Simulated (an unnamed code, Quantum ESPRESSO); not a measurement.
# Polarisability and absorbance of two-dimensional SiSe2 (model structure), part 4 of 4

Wanted: the polarisability per area and the absorbance of a SiSe2 (model structure) sheet. The cell was made here by substitution or stacking, whether or not such a phase is known. The cell is first relaxed with the unnamed code.

Quantum ESPRESSO 7.5; DFT, PBE, plane waves with norm-conserving potentials (PseudoDojo), scalar-relativistic, independent-particle optical response without local fields and without the non-local commutator.

So far. Step 3 (Ground state): There is a gap, 0.61 eV on this mesh (points off the mesh can give less), so no carriers' term is needed.

## 6. Dielectric function

With the density converged, the vertical transitions are summed over the zone.

This step: DFT, PBE, plane waves with norm-conserving potentials (PseudoDojo), scalar-relativistic, independent-particle optical response without local fields and without the non-local commutator (Quantum ESPRESSO 7.5).

epsilon.in

```
&inputpp
  prefix = 'x'
  outdir = './tmp'
  calculation = 'eps'
/
&energy_grid
  smeartype = 'gauss'
  intersmear = 0.4
  wmin = 0.0
  wmax = 15
  nw = 500
/
```

Command:

```bash
mpirun -n 4 epsilon.x -nk 4 -in epsilon.in
```

Output:

```text
[banner, memory and clock lines left out]

     Broadcasting variables...

     IMPORTANT: XC functional enforced from input :
     Exchange-correlation= PBE
                           (   1   4   3   4   0   0   0)
     Any further DFT definition will be discarded

     G-vector sticks info

     Fermi energy [eV] is: -1.22129
     The system is a dielectric...
     metallic system: redefining wmin =     0.000000

     Performing eps calculation...

     xx,yy,zz plasmon frequences [eV] are:     9.383795721    9.383795721    9.374626264
```

Hardware: 4 MPI ranks of Intel Xeon 6975P-C (Granite Rapids), shared host.

Read-outs, printed or worked out from the files:

```
static polarisability along x : 5.055 Å
```

Some rows of epsi_x.dat:

```text
# energy grid [eV]     epsi_x  epsi_y  epsi_z
#
    0.120240481    0.012516081    0.012516081    0.002624058
    0.841683367    0.126991603    0.126991603    0.019474186
    1.563126253    0.595989782    0.595989782    0.044578144
    2.284569138    1.102296761    1.102296761    0.092738393
    3.006012024    2.229495938    2.229495938    0.210886705
    3.727454910    5.104013424    5.104013423    0.739783949
    4.448897796    4.719069739    4.719069739    1.682875102
    5.170340681    5.267956220    5.267956220    2.093460105
    5.891783567    4.039737408    4.039737408    3.935437185
    6.613226453    3.015270842    3.015270842    6.446093796
    7.334669339    1.693672633    1.693672633    3.975145339
    8.056112224    1.551149009    1.551149009    2.417919817
    8.777555110    1.205451444    1.205451444    1.340887012
    9.498997996    0.844597595    0.844597595    1.418814809
   10.220440882    0.537709602    0.537709602    0.743124614
   10.941883768    0.454114837    0.454114837    0.608467662
   11.663326653    0.374481183    0.374481183    0.397083352
   12.384769539    0.362745104    0.362745104    0.284703961
   13.106212425    0.304966347    0.304966347    0.237992266
   13.827655311    0.270618136    0.270618136    0.216418922
   14.549098196    0.218147924    0.218147924    0.167808600
```

Sum at mesh points, not converged in k; values under the direct gap are tails of Lorentzian lines. Table of absorbance of the free sheet, E ∥ x or y by photon energy; read off at these points:

```
photon energy (eV)  absorbance of the free sheet, E ∥ x or y (%)
              0.00                                             0
              0.50                                        0.0278
              1.00                                         0.186
              1.50                                         0.799
              2.00                                          1.66
              2.50                                          2.99
              3.00                                          6.00
              3.50                                          12.0
              4.00                                          18.1
              4.50                                          16.5
              5.00                                          20.0
              5.17                                          20.5
              5.50                                          16.7
              5.92                                          18.5
              6.00                                          18.1
              6.50                                          15.7
              7.00                                          11.6
              7.50                                          11.3
              8.00                                          10.9
              8.50                                          9.64
              9.00                                          8.52
              9.50                                          7.15
             10.00                                          5.59
             10.50                                          4.48
             11.00                                          4.66
             11.50                                          4.30
             12.00                                          4.47
             12.50                                          3.95
             13.00                                          3.77
             13.50                                          3.39
             14.00                                          3.59
             14.50                                          3.06
             15.00                                          2.34
```

Sum at mesh points, not converged in k; values under the direct gap are tails of Lorentzian lines. The Im polarisability per area, E ∥ x or y by photon energy; read off at these points:

```
photon energy (eV)  Im polarisability per area, E ∥ x or y (Å)
              0.00                                           0
              0.50                                      0.0873
              1.00                                       0.293
              1.50                                       0.844
              2.00                                        1.32
              2.50                                        1.94
              3.00                                        3.36
              3.50                                        6.19
              3.94                                        8.93
              4.00                                        8.83
              4.50                                        6.98
              4.90                                        8.09
              5.00                                        7.99
              5.50                                        5.80
              6.00                                        5.85
              6.50                                        4.56
              7.00                                        2.97
              7.50                                        2.69
              8.00                                        2.42
              8.50                                        1.98
              9.00                                        1.63
              9.50                                        1.28
             10.00                                       0.933
             10.50                                       0.704
             11.00                                       0.700
             11.50                                       0.615
             12.00                                       0.613
             12.50                                       0.517
             13.00                                       0.475
             13.50                                       0.408
             14.00                                       0.418
             14.50                                       0.343
             15.00                                       0.252
```

The absorbance of the free sheet, E ∥ x or y has its highest peak at 5.17 eV. 

## 7. Summary of results

```json
{"static polarisability along x": "5.05 Å"}
```

**Reading.** At this level (PBE, independent particles) the SiSe2 sheet has a static in-plane polarisability of 5.05 Å and absorbs 2.3 % of green light at normal incidence. Excitons and phonon-assisted transitions are missing, and so are local fields; PBE gaps are as a rule too small, which pulls the onset down and the polarisability up. epsilon.x leaves out the commutator of the non-local potential, so its intensities are off, as a rule too high. In the base run the cell is 19.1 Å high, and the in-plane polarisability is (ε − 1) times that height over 4π; a run in another cell uses its own height. The sum runs over mesh points 0.11 Å⁻¹ apart with no interpolation, so peaks are partly noise of the mesh; over so small a direct gap single mesh points weigh heavily, so ε∞, n and their changes from run to run can be far off.

[Machine, clock, banner and «Message from routine» lines are left out of the logs.]

[Logs are printed without paths, hosts, clocks, repeated set-up lines and the standing remarks that a program may print on its own settings, such as how far it seeks lower states.]

[Hosts, paths, dates, database ids (printed as entryN), source tags and the programs' standing remarks are cut or masked in the printed files.]
